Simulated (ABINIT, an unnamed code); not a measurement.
# Excitons of LiBr (P6_3mc): kernels and approximations, part 2 of 3

Wanted: excitons and ε₂ of LiBr (P6_3mc), with cost.

ABINIT 10.8.3 and the unnamed code; LDA and many-body steps on it, plane waves. Known limits of the many-body steps: not at the basis limit; no spin-orbit coupling; coarse k mesh; bindings not settled in the k mesh.

So far. Step 5 (Excitons): The lowest state lies at 5.842 eV, 1.163 eV under the direct gap. Step 6 (Triplet (no exchange term)): The lowest triplet lies at 5.807 eV; without spin-orbit coupling triplets are dark, so no spectrum is read.

## (7) Beyond Tamm-Dancoff

Level of this step: Bethe-Salpeter equation on LDA with a scissors shift, plane waves, norm-conserving pseudopotentials (ABINIT).

run.abi

```
acell 3*1.0 Angstrom
rprim 
  4.139870978409 -0.000000000002 0.000000000000
  -2.069935489203 3.585233435693 0.000000000000
  0.000000000000 0.000000000000 6.693291490000
ntypat 2
znucl 3 35
natom 4
typat 1 1 2 2
xred 
  0.666666666667 0.333333333333 0.876875240000
  0.333333333333 0.666666666667 0.376875240000
  0.666666666667 0.333333333333 0.498122760000
  0.333333333333 0.666666666667 0.998122760000
pp_dirpath "pseudos"
pseudos "Li.upf, Br.upf"
ecut 33
ngkpt 3 3 2
nshiftk 1
shiftk 0 0 0
kptopt 1
chksymbreak 0
istwfk *1
occopt 1
irdwfk 1
optdriver 99
bs_calctype 1
mbpt_sciss 2.371 eV
bs_loband 5
nband 13
bs_exchange_term 1
bs_coulomb_term 11
bs_coupling 1
bs_algorithm 1
bs_freq_mesh 0 11 0.1 eV
zcut 0.15 eV
ecuteps 3.6
ecutwfn 16.5
inclvkb 2
irdscr 1
indata_prefix "in"
outdata_prefix "out"
tmpdata_prefix "tmp"
```

The run is started by

```console
OMP_NUM_THREADS=1 mpirun -n 4 abinit run.abi > log
```

Numbers of over 12 decimals in the logs are rounded to 6 here.

Log:

```text
.Version 10.8.3 of ABINIT. v10.8.2 released Aug 2026.

 Symmetries : space group P6_3 m c (#186); Bravais hP (primitive hexag.)
[... echo of the input left out ...]
== DATASET  1 ==================================================================
-   mpi_nproc: 4, omp_nthreads: 1 (-1 if OMP is not activated)

--- !DatasetInfo
iteration_state: {dtset: 1, }
dimensions: {natom: 4, nkpt: 6, mband: 13, nsppol: 1, nspinor: 1, nspden: 1, mpw: 2178, }
cutoff_energies: {ecut:  16.5, pawecutdg:  -1.0, }
electrons: {nelect:   2.00000000E+01, charge:   0.00000000E+00, occopt:   1.00000000E+00, tsmear:   1.00000000E-02, }

 Exciton: Calculation of dielectric properties by solving the Bethe-Salpeter equation
 in frequency domain and reciprocal space on a transitions basis set.
 Based on a program developed by L. Reining, V. Olevano, F. Sottile,
 S. Albrecht, and G. Onida. Incorporated in ABINIT by M. Giantomassi.

.Using double precision arithmetic ; gwpc =  8

[... cell and pseudopotentials left out ...]
--------------------------------------------------------------------------------

 ==== K-mesh for the wavefunctions ====
 Number of points in the irreducible wedge :     6
[... list of points left out ...]
 Together with 12 symmetry operations and time-reversal symmetry
 yields    18 points in the full Brillouin Zone.

 ==== Q-mesh for the screening function ====
 Number of points in the irreducible wedge :     6
[... list of points left out ...]
 Together with 12 symmetry operations and time-reversal symmetry
 yields    18 points in the full Brillouin Zone.

 vcoul_init : cutoff-mode = AUXILIARY_FUNCTION
 q-points for optical limit:   1
     1)      0.000010    0.000020    0.000030
 setmesh: FFT mesh size selected  =    20x   20x   36
[...]
q = (  0.000000  1.078292  0.000000) [r.l.u.]
 q = (  0.000000  0.000000  2.013069) [r.l.u.]
 q = (  1.245105 -0.622552  0.000000) [r.l.u.]
 q = ( -0.000000  1.078292  0.000000) [r.l.u.]
 q = (  0.000000  0.000000  2.013069) [r.l.u.]
 Number of electrons calculated from density =   19.9899; Expected =   20.0000
 average of density, n =  0.029817
 r_s =    2.0005
 omega_plasma =   16.6568 [eV]

. Writing resonant excitonic Hamiltonian on file out_BSR; file size=   0.00 [Gb].
. Writing coupling excitonic Hamiltonian on file out_BSC; file size=   0.00 [Gb].
. Direct diagonalization of the full excitonic Hamiltonian, Matrix size= 648
. Using LAPACK sequential version to solve FHv = ev with H positive definite.
 First excitonic eigenvalue:    5.85 [eV].
 Last  excitonic eigenvalue:   12.02 [eV].

 GW  direct gap       7.00  0.00 [eV]
 EXC direct gap       5.85  0.00 [eV]
 EXC binding energy   1.15  0.00 [eV]

 Excitonic eigenvalues up to the GW energy gap [eV]
325 (  5.85  0.00)
326 (  5.87  0.00)
327 (  5.87  0.00)
328 (  6.20  0.00)
329 (  6.20  0.00)

 Macroscopic dielectric function:
 omega [eV] <KS_RPA_nlf>  <GW_RPA_nlf>  <BSE>
   0.0000   2.3965   0.0000   2.0413   0.0000   2.2773  -0.0000
   0.1000   2.3968   0.0009   2.0414   0.0004   2.2776   0.0007
   0.2000   2.3978   0.0018   2.0418   0.0007   2.2783   0.0015
[...]
0.8000   2.4165   0.0076   2.0491   0.0029   2.2931   0.0060
   0.9000   2.4219   0.0086   2.0511   0.0033   2.2973   0.0068

 Writing KS-RPA macroscopic dielectric function without local fields to file: out_RPA_NLF_MDF
 Writing GW-RPA macroscopic dielectric function without local fields to file: out_GW_NLF_MDF
 Writing EXC Macroscopic dielectric function to file: out_EXC_MDF

== END DATASET(S) ==============================================================
================================================================================

 -outvars: echo values of variables after computation  --------
           etotal      0.0000000000E+00
            nband          13
             nkpt           6
          spgroup         186
 [... the other variables as echoed above ...]

 Calculation completed.
```

This step gave:

```
direct gap of the transition levels              : 7.005 eV
transitions in the window                        : 324
lowest state                                     : 5.85 eV
binding of the lowest state below the direct gap : 1.155 eV
Coulomb term of one mesh cell                    : 1.198 eV
```

The binding is 0.96 times the screened Coulomb term of one mesh cell (1.20 eV), so it is not shown settled.

The lowest state lies at 5.850 eV, 1.155 eV under the direct gap.

The ε₂ has structure finer than the step of the table below, so its rows give means over 0.25 eV, whole bins alone (the curve runs from 0 to 10.9 eV). Peaks (eV: height): BSE 5.900: 6.20, 7.200: 8.10; no electron-hole interaction 7.000: 2.50, 9.200: 9.12; Kohn-Sham, no shift 4.700: 2.47, 6.900: 9.15, 9.000: 3.44.

Mean over the three Cartesian directions of q; broadening 0.15 eV; transition window only. Limits: finite bands, cutoff and mesh; no spin-orbit coupling; coarse k mesh; exciton not shown settled in the k mesh. ε₂ against photon energy; means over each step:

| photon energy (eV) | BSE | no electron-hole interaction | Kohn-Sham, no shift |
| --- | --- | --- | --- |
| 0.25 | 0.00183 | 9.1e-4 | 0.00231 |
| 0.50 | 0.00370 | 0.00182 | 0.00469 |
| 0.75 | 0.00562 | 0.00277 | 0.00712 |
| 1.00 | 0.00762 | 0.00373 | 0.00972 |
| 1.25 | 0.00976 | 0.00472 | 0.0125 |
| 1.50 | 0.0121 | 0.00578 | 0.0157 |
| 1.75 | 0.0146 | 0.00687 | 0.0191 |
| 2.00 | 0.0175 | 0.00804 | 0.0232 |
| 2.25 | 0.0207 | 0.00930 | 0.0280 |
| 2.50 | 0.0244 | 0.0107 | 0.0338 |
| 2.75 | 0.0288 | 0.0122 | 0.0411 |
| 3.00 | 0.0341 | 0.0139 | 0.0508 |
| 3.25 | 0.0404 | 0.0158 | 0.0642 |
| 3.50 | 0.0485 | 0.0179 | 0.0845 |
| 3.75 | 0.0588 | 0.0203 | 0.119 |
| 4.00 | 0.0727 | 0.0232 | 0.192 |
| 4.25 | 0.0921 | 0.0265 | 0.411 |
| 4.50 | 0.121 | 0.0306 | 1.40 |
| 4.75 | 0.168 | 0.0355 | 1.86 |
| 5.00 | 0.256 | 0.0417 | 0.644 |
| 5.25 | 0.457 | 0.0498 | 0.370 |
| 5.50 | 1.15 | 0.0609 | 0.384 |
| 5.75 | 4.09 | 0.0770 | 0.568 |
| 6.00 | 3.91 | 0.103 | 1.31 |
| 6.25 | 1.25 | 0.152 | 2.61 |
| 6.50 | 0.830 | 0.274 | 4.02 |
| 6.75 | 1.15 | 0.757 | 7.35 |
| 7.00 | 3.21 | 2.04 | 7.40 |
| 7.25 | 7.42 | 1.12 | 4.58 |
| 7.50 | 5.62 | 0.441 | 4.44 |
| 7.75 | 3.44 | 0.360 | 4.36 |
| 8.00 | 3.57 | 0.453 | 3.99 |
| 8.25 | 2.64 | 0.820 | 2.00 |
| 8.50 | 2.26 | 2.07 | 1.44 |
| 8.75 | 2.79 | 3.11 | 2.18 |
| 9.00 | 2.72 | 5.53 | 3.27 |
| 9.25 | 2.58 | 8.35 | 2.30 |
| 9.50 | 1.58 | 5.64 | 1.16 |
| 9.75 | 1.02 | 4.38 | 0.895 |
| 10.00 | 1.37 | 4.43 | 0.519 |
| 10.25 | 1.75 | 4.29 | 0.316 |
| 10.50 | 1.48 | 2.98 | 0.187 |
| 10.75 | 0.830 | 1.53 | 0.141 |

## (8) Dielectric constant by perturbation theory

This step: unnamed code; DFT, LDA, linear response to an electric field, plane waves, PAW.

ε∞ sets how strongly the crystal screens. Perturbation theory gives it with local fields and without a sum over empty bands.

input.yaml

```yaml
crystal:
  lattice:
    - [4.1398709784, 0.0, 0.0]
    - [-2.0699354892, 3.5852334357, 0.0]
    - [0.0, 0.0, 6.69329149]
  atoms:
    - { symbol: Li, position: [0.6666666667, 0.3333333333, 0.87687524] }
    - { symbol: Li, position: [0.3333333333, 0.6666666667, 0.37687524] }
    - { symbol: Br, position: [0.6666666667, 0.3333333333, 0.49812276] }
    - { symbol: Br, position: [0.3333333333, 0.6666666667, 0.99812276] }
kpoints:
  mp_grid: { grid: [6, 6, 4] }
hamiltonian:
  xc: lda
scf:
  occupations: { method: fixed }
dielectric: {}
```

The run is started by

```console
dft run input.yaml --threads 4 --pin off --max-ram 5529MiB --backend cpu --events-out ev --progress --plain --runs-dir out
```

Log:

```text
Engine: dft, x86_64-unknown-linux-gnu
Pseudopotentials: kind: paw
Pseudopotential: Li, paw, valence charge 3, recommended cutoff 420 eV (normal), Li.paw
Pseudopotential: Br, paw, valence charge 7, recommended cutoff 420 eV (normal), Br.paw
Functional definition: SPW92
  exchange = slater_x
  correlation = pw_c
Crystal: 4 atoms, lattice volume = 99.345 Å³
[...]
-0.00000    1.01313    0.00000
[...]
site 2:
[...]
0.00000    0.00000   -1.03942
    site 3:
        -1.01313    0.00000    0.00000
         0.00000   -1.01313   -0.00000
         0.00000   -0.00000   -1.03942
  Z* charge neutrality: 8.200e-4 e pre-enforcement
  solved inside a basis spanned on kpoints, on 6×6×4 k-points, its susceptibility summed on 10×10×6: ε∞ is read to err by 6.3e-3, Z* by 8.0e-3 e (field_mesh: kpoints solves on kpoints); Z* is corrected for what the basis lacks
[key lines of the parts left out:]
SCF converged after 8 iterations
Free energy (F): -5797.194086 eV
Fermi energy:    0.016705 eV
```

Run time: 43 s. Hardware: 4 threads; peak memory 0.61 GiB.

The field response gives a mean ε∞ of 2.85, which the model screening below takes as its input.

## (9) Model screening

This step: ABINIT 10.8.3; Bethe-Salpeter equation on LDA with a scissors shift, plane waves, norm-conserving pseudopotentials.

run.abi: that of step 7 with these lines changed.

```diff
@@ -29,8 +29,8 @@
 bs_loband 5
-nband 13
+nband 18
 bs_exchange_term 1
-bs_coulomb_term 11
-bs_coupling 1
-bs_algorithm 1
-bs_freq_mesh 0 11 0.1 eV
+bs_coulomb_term 21
+bs_coupling 0
+bs_algorithm 2
+bs_freq_mesh 0 13 0.1 eV
 zcut 0.15 eV
@@ -39,3 +39,6 @@
 inclvkb 2
-irdscr 1
+mdf_epsinf 2.85
+irdden 1
+bs_haydock_niter 300
+bs_haydock_tol -0.02 0
 indata_prefix "in"
```

The run is started by

```console
OMP_NUM_THREADS=1 mpirun -n 4 abinit run.abi > log
```

Log:

```text
.Version 10.8.3 of ABINIT. v10.8.2 released Aug 2026.

 Symmetries : space group P6_3 m c (#186); Bravais hP (primitive hexag.)
[... echo of the input left out ...]
== DATASET  1 ==================================================================
-   mpi_nproc: 4, omp_nthreads: 1 (-1 if OMP is not activated)

--- !DatasetInfo
iteration_state: {dtset: 1, }
dimensions: {natom: 4, nkpt: 6, mband: 18, nsppol: 1, nspinor: 1, nspden: 1, mpw: 2178, }
cutoff_energies: {ecut:  16.5, pawecutdg:  -1.0, }
[...]
0.1000   3.0362   0.0011   2.5573   0.0005   2.8737   0.0009
   0.2000   3.0373   0.0022   2.5578   0.0009   2.8746   0.0017
[...]
0.8000   3.0599   0.0092   2.5671   0.0038   2.8920   0.0071
   0.9000   3.0665   0.0105   2.5698   0.0043   2.8970   0.0080

== END DATASET(S) ==============================================================
================================================================================

 -outvars: echo values of variables after computation  --------
           etotal      0.0000000000E+00
            nband          18
             nkpt           6
          spgroup         186
 [... the other variables as echoed above ...]

 Calculation completed.
```

This step gave:

```
direct gap of the transition levels : 7.005 eV
transitions in the window           : 864
Coulomb term of one mesh cell       : 1.184 eV
```

The ε₂ has structure finer than the step of the table below, so its rows give means over 0.5 eV, whole bins alone (the curve runs from 0 to 13 eV). Peaks (eV: height): BSE 5.90: 5.74, 7.40: 8.75, 9.30: 3.96, 10.50: 6.20, 12.00: 2.98; no electron-hole interaction 7.00: 2.51, 9.20: 9.18, 11.40: 8.28; Kohn-Sham, no shift 4.70: 2.48, 6.90: 9.21, 9.10: 8.35, 10.60: 4.35.

Mean over the three Cartesian directions of q; broadening 0.15 eV; transition window only. Limits: finite bands, cutoff and mesh; no spin-orbit coupling; coarse k mesh; exciton not shown settled in the k mesh. Table of ε₂ by photon energy; means over each step:

| photon energy (eV) | BSE | no electron-hole interaction | Kohn-Sham, no shift |
| --- | --- | --- | --- |
| 0.5 | 0.00436 | 0.00234 | 0.00568 |
| 1.0 | 0.00898 | 0.00477 | 0.0118 |
| 1.5 | 0.0142 | 0.00736 | 0.0188 |
| 2.0 | 0.0203 | 0.0102 | 0.0276 |
| 2.5 | 0.0279 | 0.0135 | 0.0397 |
| 3.0 | 0.0381 | 0.0174 | 0.0585 |
| 3.5 | 0.0529 | 0.0222 | 0.0954 |
| 4.0 | 0.0767 | 0.0284 | 0.219 |
| 4.5 | 0.122 | 0.0369 | 1.39 |
| 5.0 | 0.241 | 0.0495 | 0.812 |
| 5.5 | 1.05 | 0.0706 | 0.428 |
| 6.0 | 3.52 | 0.117 | 1.46 |
| 6.5 | 0.906 | 0.325 | 4.34 |
| 7.0 | 2.60 | 1.65 | 7.06 |
| 7.5 | 7.52 | 0.527 | 4.52 |
| 8.0 | 4.49 | 0.510 | 3.92 |
| 8.5 | 2.61 | 2.02 | 2.57 |
| 9.0 | 3.38 | 5.77 | 7.21 |
| 9.5 | 2.74 | 6.05 | 4.64 |
| 10.0 | 3.70 | 4.54 | 2.43 |
| 10.5 | 5.39 | 3.32 | 3.19 |
| 11.0 | 2.76 | 3.47 | 2.17 |
| 11.5 | 1.98 | 7.44 | 1.74 |
| 12.0 | 2.49 | 3.68 | 1.05 |
| 12.5 | 1.78 | 2.26 | 0.583 |

## (10) Empty states on the mesh, 3×3×2 mesh, 26 bands

This step: DFT, LDA, plane waves, norm-conserving pseudopotentials.

run.abi: that of step 9 with these lines changed.

```diff
@@ -19,26 +19,13 @@
 nshiftk 1
-shiftk 0 0 0
-kptopt 1
+shiftk 0.11 0.21 0.31
+kptopt 3
 chksymbreak 0
+iscf -2
+irdden 1
 istwfk *1
-occopt 1
-irdwfk 1
-optdriver 99
-bs_calctype 1
-mbpt_sciss 2.371 eV
-bs_loband 5
-nband 18
-bs_exchange_term 1
-bs_coulomb_term 21
-bs_coupling 0
-bs_algorithm 2
-bs_freq_mesh 0 13 0.1 eV
-zcut 0.15 eV
-ecuteps 3.6
-ecutwfn 16.5
-inclvkb 2
-mdf_epsinf 2.85
-irdden 1
-bs_haydock_niter 300
-bs_haydock_tol -0.02 0
+nband 26
+nbdbuf 4
+tolwfr 1e-09
+nstep 60
+prtvol 0
 indata_prefix "in"
```

Log:

```text
.Version 10.8.3 of ABINIT. v10.8.2 released Aug 2026.

 Symmetries : space group P6_3 m c (#186); Bravais hP (primitive hexag.)
[... echo of the input left out ...]
== DATASET  1 ==================================================================
-   mpi_nproc: 4, omp_nthreads: 1 (-1 if OMP is not activated)

--- !DatasetInfo
iteration_state: {dtset: 1, }
dimensions: {natom: 4, nkpt: 18, mband: 26, nsppol: 1, nspinor: 1, nspden: 1, mpw: 6094, }
cutoff_energies: {ecut:  33.0, pawecutdg:  -1.0, }
[...]
-0.04221   -0.04191    0.14711    0.21262    0.27045    0.27681    0.28633    0.29105
   0.30911    0.32298    0.36547    0.37748    0.45378    0.46548    0.48063    0.51198
   0.52967    0.55424
 prteigrs : prtvol=0 or 1, do not print more k-points.

== END DATASET(S) ==============================================================
================================================================================

 -outvars: echo values of variables after computation  --------
            nband          26
             nkpt          18
          spgroup         186
 [... the other variables as echoed above ...]

 Calculation completed.
```

Numbers from this step:

| Item | Value |
| --- | --- |
| gap | 5.143 eV |
| k of the valence top | 0.0367, 0.07, 0.155 |
| k of the conduction bottom | 0.0367, 0.07, 0.155 |
| least direct gap | 5.143 eV |
| k points computed | 18 |
| lowest point of the top converged band, above the valence top | 13.38 eV |

On this mesh the gap is 5.143 eV.

## (11) Shifted k mesh (3×3×2)

This step: Bethe-Salpeter equation on LDA with a scissors shift, plane waves, norm-conserving pseudopotentials.

run.abi: that of step 10 with these lines changed.

```diff
@@ -22,10 +22,23 @@
 chksymbreak 0
-iscf -2
+istwfk *1
+occopt 1
+irdwfk 1
+optdriver 99
+bs_calctype 1
+mbpt_sciss 2.371 eV
+bs_loband 5
+nband 18
+bs_exchange_term 1
+bs_coulomb_term 21
+bs_coupling 0
+bs_algorithm 2
+bs_freq_mesh 0 14 0.1 eV
+zcut 0.15 eV
+ecuteps 3
+ecutwfn 16.5
+inclvkb 2
+mdf_epsinf 2.85
 irdden 1
-istwfk *1
-nband 26
-nbdbuf 4
-tolwfr 1e-09
-nstep 60
-prtvol 0
+bs_haydock_niter 300
+bs_haydock_tol -0.02 0
 indata_prefix "in"
```

Log:

```text
.Version 10.8.3 of ABINIT. v10.8.2 released Aug 2026.

 Symmetries : space group P6_3 m c (#186); Bravais hP (primitive hexag.)
[... echo of the input left out ...]
== DATASET  1 ==================================================================
-   mpi_nproc: 4, omp_nthreads: 1 (-1 if OMP is not activated)

--- !DatasetInfo
iteration_state: {dtset: 1, }
dimensions: {natom: 4, nkpt: 18, mband: 18, nsppol: 1, nspinor: 1, nspden: 1, mpw: 2157, }
cutoff_energies: {ecut:  16.5, pawecutdg:  -1.0, }
[...]
0.1000   2.9021   0.0009   2.4687   0.0004   2.7563   0.0007
   0.2000   2.9031   0.0019   2.4691   0.0008   2.7570   0.0015
[...]
0.8000   2.9220   0.0077   2.4774   0.0033   2.7720   0.0061
   0.9000   2.9275   0.0087   2.4798   0.0038   2.7764   0.0069

== END DATASET(S) ==============================================================
================================================================================

 -outvars: echo values of variables after computation  --------
           etotal      0.0000000000E+00
            nband          18
             nkpt          18
          spgroup         186
 [... the other variables as echoed above ...]

 Calculation completed.
```

Numbers from this step:

```yaml
direct_gap_of_the_transition_levels: 7.515 eV
transitions_in_the_window: 864
coulomb_term_of_one_mesh_cell: 1.184 eV
```

(Continued in part 3 of 3.)

[Paths, hosts, dates, memory and timing lines, banners, echoed tables and standing remarks are left out of the program output.]

[Logs are printed without paths, hosts, clocks, repeated set-up lines and the standing remarks that a program may print on its own settings, such as how far it seeks lower states.]

[Runs of the session that timed out or met a known fault of the program may be left out.]

[Hosts, paths, dates, database ids (printed as entryN), source tags and the programs' standing remarks are cut or masked in the printed files.]

[G0W0 gaps are taken among the corrected bands and points alone; a level outside them can change the order at an edge.]

[Where the unnamed code stands beside ABINIT at settings called matched, ABINIT's density can come from a denser mesh and the files from another edition; pairs whose starting gaps differed by over 0.03 eV were left out, so agreement reads better than it is.]
